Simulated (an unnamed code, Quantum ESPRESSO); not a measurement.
# AgI (F-43m): zone-centre phonons, part 3 of 3

Which modes does AgI (F-43m) have at the zone centre?

Quantum ESPRESSO 7.5; DFT PBE, scalar-relativistic, plane waves, PseudoDojo norm-conserving pseudopotentials.

So far, highest optical zone-centre mode (no LO-TO term) (cm⁻¹): step 6 (modes with the sum rule) 90.5; step 7 (without ASR) 90.5.

The database entry behind the starting cell differs from later determinations by our own check (about 0.3 % short), so it need not match the best structure at ambient conditions.

## 10. A second program

The same cell goes through another code, with its own cutoff. It uses its own PAW datasets, so the potentials differ. Its k mesh is centred on Γ.

This step: DFT PBE, scalar-relativistic, plane waves, PAW (unnamed code).

File input.yaml:

```yaml
crystal:
  lattice:
    - [-3.304510593, 0.0, 3.304510593]
    - [0.0, 3.304510593, 3.304510593]
    - [-3.304510593, 3.304510593, 0.0]
  atoms:
    - { symbol: Ag, position: [0.0, 0.0, 0.0] }
    - { symbol: I, position: [0.25, 0.25, 0.25] }
kpoints:
  mp_grid: { grid: [6, 6, 6] }
hamiltonian:
  xc: pbe
scf:
  occupations: { method: fixed }
output:
  eigenvalues: true
phonons:
  method: dfpt
  dielectric: true
  rigid_motions: translations
```

Started as:

```console
dft run input.yaml --threads 4 --pin off --max-ram 8192MiB --backend cpu --events-out ev --progress --plain --runs-dir out
```

Numbers of over 12 decimals in the logs are rounded to 6 here.

What it wrote:

```text
Engine: dft, aarch64-unknown-linux-gnu
Pseudopotentials: kind: paw
Pseudopotential: Ag, paw, valence charge 19, recommended cutoff 420 eV (normal), Ag.paw
Pseudopotential: I, paw, valence charge 17, recommended cutoff 420 eV (normal), I.paw
Functional definition: PBE
  parameter kappa = 0.804
  parameter beta = 0.066725
  exchange = pbe_x(kappa = kappa, mu = beta*pi^2/3)
  correlation = pbe_c(beta = beta)
Crystal: 2 atoms, lattice volume = 72.169 Å³
Basis set: ecut = 420 eV, 1411 PW (Γ), exchange–correlation on 64×64×64 points (8 copies of the dense FFT grid, shifted against one another)
Bands: 22, of which v1, the nominal top of the filled ones, is band 18 counted from 1 (17 counted from 0)
Symmetry: 24 space group operations
k-points: 46 of 216 (irreducible under 4 space group operations, time reversal used)
Non-local potential: Ag, projectors of the file, l = 0: 3, l = 1: 2, l = 2: 2, l = 3: 1
Non-local potential: I, projectors of the file, l = 0: 2, l = 1: 2, l = 2: 2, l = 3: 2
PAW form: soft (Blöchl's): semilocal exchange-correlation on the pseudo side does not see the compensation charge
PAW one-centre angular grid: Ag, 590 points (default); XC on 64 Gauss nodes
PAW one-centre angular grid: I, 590 points (default); XC on 64 Gauss nodes
Initial density: superposition of atomic densities (neutral atoms: chi_scale 0, normalization atom), corrected by the library's trained network
Initial wavefunctions: pseudopotential atomic-orbital guess
Functional: x = pbe(κ = 0.804, μ = 0.219515), c = pbe(β = 0.066725)
SCF iter   1: F=—  HF=-15104.005811 eV  |F-HF|=—  |Δ(HF+E_count)|=         —  Δρ=9.27e-4  dr2=1.16e-3  ethr=1.77e-3  ⟨swp⟩=5.2  Hψ=4076  notcnv=0  defer=84
preconditioner: auto → none  [insulator: Δε(μ)=1.336 eV  Ē_g=9.430 eV  n_scr=14 (ndim 8)  ℏωp=18.5 eV  f_vac=0.239  ε∞_Penn≈4.9]
SCF iter   2: F=—  HF=-15104.005850 eV  |F-HF|=—  |Δ(HF+E_count)|=   3.85e-5  Δρ=6.14e-4  dr2=2.46e-4  ethr=3.23e-6  ⟨swp⟩=3.0  Hψ=2210  notcnv=0  defer=89
SCF iter   3: F=—  HF=-15104.005897 eV  |F-HF|=—  |Δ(HF+E_count)|=   4.67e-5  Δρ=2.86e-4  dr2=5.23e-5  ethr=6.83e-7  ⟨swp⟩=2.0  Hψ=1890  notcnv=0  defer=88
SCF iter   4: F=—  HF=-15104.005917 eV  |F-HF|=—  |Δ(HF+E_count)|=   2.07e-5  Δρ=9.18e-5  dr2=3.03e-6  ethr=1.45e-7  ⟨swp⟩=2.0  Hψ=1461  notcnv=0  defer=88
SCF iter   5: F=—  HF=-15104.005921 eV  |F-HF|=—  |Δ(HF+E_count)|=   4.13e-6  Δρ=1.26e-5  dr2=9.53e-8  ethr=8.41e-9  ⟨swp⟩=2.0  Hψ=1507  notcnv=0  defer=85
SCF iter   6: F=—  HF=-15104.005922 eV  |F-HF|=—  |Δ(HF+E_count)|=   3.74e-7  Δρ=2.38e-6  dr2=2.75e-9  ethr=2.65e-10  ⟨swp⟩=2.0  Hψ=1426  notcnv=0  defer=85
SCF iter   7: F=-15104.005922 eV  HF=-15104.005922 eV  |F-HF|=1.64e-11  |Δ(HF+E_count)|=   1.18e-8  Δρ=3.23e-7  dr2=7.34e-11  ethr=1.00e-12  ⟨swp⟩=9.6  Hψ=6995  notcnv=0
SCF 1 converged in 7 iterations: F = -15104.005922 eV  dr2 = 7.34e-11
  greatest PAW one-centre occupation: 1.000 electrons in one spin orbital (limit 2), on the Ag atom at site 0 (counted from 0), in its partial waves of l = 0
NSCF: frozen V_eff on 3 k-points
DFPT response loops at Γ: preconditioner auto → none (the input reference at scf.mixing.eps_inf says where Resta's filter doesn't serve); β = 0.50; Broyden in place of MSR1
── the response to a field inside a basis, on 6×6×6 k-points: an SCF that follows is theirs, and a resumed run solves both again ──
Bands: 19, of which v1, the nominal top of the filled ones, is band 18 counted from 1 (17 counted from 0)
k-points: 28 of 216 (irreducible under 6 space group operations, time reversal used)
Initial density: handed on by an earlier stage of this run
Initial wavefunctions: pseudopotential atomic-orbital guess (no wavefunctions were taken with the density)
Eigensolver: Dense (28 Hₖ)
SCF iter   1: F=—  HF=-15104.003040 eV  |F-HF|=—  |Δ(HF+E_count)|=         —  Δρ=2.33e-4  dr2=7.21e-6  ethr=1.00e-1
preconditioner: auto → none  [insulator: Δε(μ)=1.706 eV  Ē_g=7.322 eV  n_scr=14 (ndim 8)  ℏωp=18.5 eV  f_vac=0.237  ε∞_Penn≈7.4]
SCF iter   2: F=—  HF=-15104.003046 eV  |F-HF|=—  |Δ(HF+E_count)|=   6.18e-6  Δρ=1.12e-4  dr2=1.86e-6  ethr=2.00e-8
SCF iter   3: F=—  HF=-15104.003048 eV  |F-HF|=—  |Δ(HF+E_count)|=   2.46e-6  Δρ=4.73e-5  dr2=4.49e-7  ethr=5.15e-9
SCF iter   4: F=-15104.003049 eV  HF=-15104.003049 eV  |F-HF|=2.56e-8  |Δ(HF+E_count)|=   3.93e-7  Δρ=1.25e-5  dr2=7.05e-8  ethr=1.25e-9
SCF 1 converged in 4 iterations: F = -15104.003049 eV  dr2 = 7.05e-8
DFPT response loops at Γ: mixed as the last ones told, above
WARN: field response: ε∞ stands inside a basis, on 6×6×6 points; the force constants stand on the 6×6×6 k-mesh, whose period is 12.05 times the interband length at k = (0.0000, 0.0000, 0.0000), direct gap 1.342 eV, under 14: take them and everything formed from them as unconverged, and compare with a denser kpoints.mp_grid
SCF converged after 7 iterations
Free energy (F): -15104.005922 eV
Harris-Foulkes:  -15104.005922 eV  (|F-HF|=1.64e-11)
Internal energy: -15104.005922 eV  (E = F + TS)
E sigma→0 (E₀):  -15104.005922 eV
Fermi energy:    6.051092 eV
--- Per-component energies (eV) ---
  E_band       = -799.576170
  E_kinetic    = 716.349311
  E_local      = -5623.952595  (includes V_loc(G=0)·N_el)
  E_nonlocal   = -7.960738
  E_hartree    = 2654.790916
  E_xc         = -311.161074
  E_vxc        = -361.054555  (∫ρ·V_xc dr)
  E_paw        = -8721.144790  (= ΣΔE_a)
  E_vpaw       = -832.539722  (= ΣTr[D̂ρ^β])
  E_aug_tail   = 0.000308  (compensation charges beyond the density's cutoff)
  E_ewald      = -3810.927259
  E_smearing   = -0.000000  (= −TS)
  E_closure    = 0.000000  (closes the sum)
  Σ components = -15104.005922   (vs F -15104.005922, Δ=0.00e0)
--- Band table (eV; the first three rows and the last of 46) ---
  k-point 0: bands = [... 14 lower, 3.2000, 6.0511, 6.0511, 6.0511, 7.3928, 11.9062, 11.9062, 11.9062]
  k-point 1: bands = [... 14 lower, 3.1960, 5.0988, 5.8839, 5.8839, 8.2437, 11.6241, 12.1653, 12.1653]
  k-point 2: bands = [... 14 lower, 3.2074, 3.9047, 5.5616, 5.5616, 8.8022, 12.2930, 12.3963, 12.3963]
  k-point 45: bands = [... 14 lower, 3.3075, 3.6399, 4.4339, 4.4339, 9.8133, 9.9133, 14.3870, 15.5203]
--- Phonons (Γ-DFPT): 2 representative perturbations + reference, on 46 of 216 k-points (Σ response iterations 6) ---
  k mesh reduced under 4 symmetry operations, with k and −k counted as one. Each operation leaves every solved perturbation unchanged. A smaller set is not considered because the run solves the response to a homogeneous field
  ASR residual: 2.006e-4 → 0.000e0 eV/Å²; symmetrization residual: 8.529e-6 eV/Å²
  ASR residual per site (eV/Å²): 1.13e-4 2.01e-4
  Γ frequencies (cm⁻¹): 0.00 0.00 0.00 92.06 92.06 92.06
  ε∞ (high-frequency dielectric tensor):
        5.142020     0.000000     0.000000
        0.000000     5.142020    -0.000000
        0.000000    -0.000000     5.142020
  ε⁰ (static dielectric tensor: ions relaxed, cell fixed):
        7.394689     0.000000     0.000000
        0.000000     7.394689    -0.000000
        0.000000    -0.000000     7.394689
  ε⁰ − ε∞ (ionic part):
        2.252669    -0.000000     0.000000
       -0.000000     2.252669    -0.000000
        0.000000    -0.000000     2.252669
  softest optical mode at Γ: 92.06 cm⁻¹; the repairs (sum rule, projections) moved no ω² at Γ by more than (0.75 cm⁻¹)²
  Born effective charges Z* (e; rows j = field, columns β = displacement):
    site 0:
         1.27775   -0.00000   -0.00000
        -0.00000    1.27775    0.00000
         0.00000   -0.00000    1.27775
    site 1:
        -1.27775    0.00000    0.00000
         0.00000   -1.27775   -0.00000
        -0.00000    0.00000   -1.27775
  Z* charge neutrality: 7.551e-4 e pre-enforcement
  solved inside a basis spanned on kpoints, on 6×6×6 k-points, its susceptibility summed on 10×10×10: ε∞ is read to err by 1.4e-2, Z* by 2.0e-2 e (field_mesh: kpoints solves on kpoints); Z* is corrected for what the basis lacks
  optical modes at Γ without the LO–TO term, one row a degenerate level:
      ω (cm⁻¹)  modes    IR ((D/Å)²/amu)
         92.06      3             1.9380
  optical modes at Γ + LO–TO along q̂ = [1.0000, 0.0000, 0.0000]:
      ω (cm⁻¹)  modes    IR ((D/Å)²/amu)
         92.06      2             1.2920
        110.40      1             0.6460
  optical modes at Γ + LO–TO along q̂ = [0.0000, 1.0000, 0.0000]:
      ω (cm⁻¹)  modes    IR ((D/Å)²/amu)
         92.06      2             1.2920
        110.40      1             0.6460
  optical modes at Γ + LO–TO along q̂ = [0.0000, 0.0000, 1.0000]:
      ω (cm⁻¹)  modes    IR ((D/Å)²/amu)
         92.06      2             1.2920
        110.40      1             0.6460
```

Run time: 16 s. Hardware: 4 threads of Arm Neoverse V2, shared host; peak memory 0.59 GiB.

This step gave:

| Item | Value |
| --- | --- |
| gap on the k-mesh | 1.342 eV |
| sum-rule residual before enforcement | 2.01e-4 eV/Å² |
| miss of the charge sum rule | 7.55e-4 e |
| estimated error of the dielectric tensor | 0.01416 |
| estimated error of the Born charges | 0.01993 e |
| highest optical zone-centre mode (no LO-TO term) | 92.06 cm⁻¹ |
| lowest optical zone-centre mode | 92.06 cm⁻¹ |
| mean high-frequency dielectric constant | 5.142 |
| largest Born charge in size (third of the trace) | 1.278 e |
| mean static dielectric constant | 7.395 |
| highest mode moved by the LO-TO term | 110.4 cm⁻¹ |

Transverse modes. Infrared lines, with heights relative to the strongest:

| position (cm⁻¹) | label | IR intensity ((D/Å)²/amu), degenerate modes summed, relative |
| --- | --- | --- |
| 92 | T2 | 100 |

The log warns that the force constants on this k mesh are to be taken as unconverged.

## 11. Side by side: QE PseudoDojo and the unnamed code, PAW

Numbers from this step:

| Property | Result |
| --- | --- |
| root-mean-square difference | 1.53 cm⁻¹ |
| largest difference | 1.53 cm⁻¹ |

Frequencies side by side, by row:

| q (reciprocal lattice) | mode | QE PseudoDojo (cm⁻¹) | unnamed code, PAW (cm⁻¹) |
| --- | --- | --- | --- |
| 0 0 0 | 1 | 0 | 0 |
| 0 0 0 | 2 | 0 | 0 |
| 0 0 0 | 3 | 0 | 0 |
| 0 0 0 | 4 | 90.53 | 92.06 |
| 0 0 0 | 5 | 90.53 | 92.06 |
| 0 0 0 | 6 | 90.53 | 92.06 |

The two runs side by side. Further quantities:

| quantity | QE PseudoDojo | unnamed code, PAW |
| --- | --- | --- |
| mean ε∞ | 5.555 | 5.142 |
| largest Born charge in size (e; the first before, the second after the charge sum rule) | 1.338 | 1.278 |

At the zone centre the largest difference (acoustic modes at Γ apart) is 2 % of the highest mode; ε∞ differs by 8.0 %.

## 12. Summary of results

```
space group after relaxation                                                            : F-43m
volume per atom                                                                         : 36.1 Å³
gap on the k-mesh                                                                       : 1.34 eV
highest optical zone-centre mode (no LO-TO term)                                        : 90.5 cm⁻¹
highest mode moved by the LO-TO term (probably not converged in the k mesh)             : 108.9 cm⁻¹
mean high-frequency dielectric constant (probably not converged in the k mesh)          : 5.55
largest Born charge in size (third of the trace) (probably not converged in the k mesh) : 1.34 e
mean static dielectric constant (probably not converged in the k mesh)                  : 8.04
imaginary optical modes at the zone centre (no q mesh in this session)                  : none
largest difference from the unnamed code, PAW                                                     : 1.53 cm⁻¹
```

At the PBE level the optical modes of AgI (F-43m) at the zone centre (no LO-TO term) lie at 91 cm⁻¹. Along the directions run, the highest mode that the macroscopic field moves lies at 109 cm⁻¹. Lattice motion raises the mean dielectric constant from 5.555 to 8.041. ε∞, the Born charges and what follows from them are probably not converged in the k mesh. The Lyddane-Sachs-Teller relation holds: (ωLO/ωTO)² is 1.45 and ε₀/ε∞ is 1.45. QE PseudoDojo and the unnamed code, PAW differ by 1.5 cm⁻¹ in the root mean square and by 1.5 cm⁻¹ at most, 1.7 % of the highest mode compared (acoustic modes at Γ left out); the two use different potentials, and the cell was not relaxed for the second set. The mean ε∞ is 5.555 against 5.142, and the potentials differ. These are harmonic frequencies at zero temperature: anharmonic shifts and linewidths and thermal expansion are left out. Spin-orbit coupling is left out, which can matter for the heavy elements here. The unnamed code's log warns that force constants on this k mesh are to be taken as unconverged, an error that the frequencies of both programs share.

[Host names and launcher messages were left out of these logs when they were recorded.]

[Logs are printed without paths, hosts, clocks, repeated set-up lines and the standing remarks that a program may print on its own settings, such as how far it seeks lower states.]

[Hosts, paths, dates, database ids (printed as entryN), source tags and the programs' standing remarks are cut or masked in the printed files.]
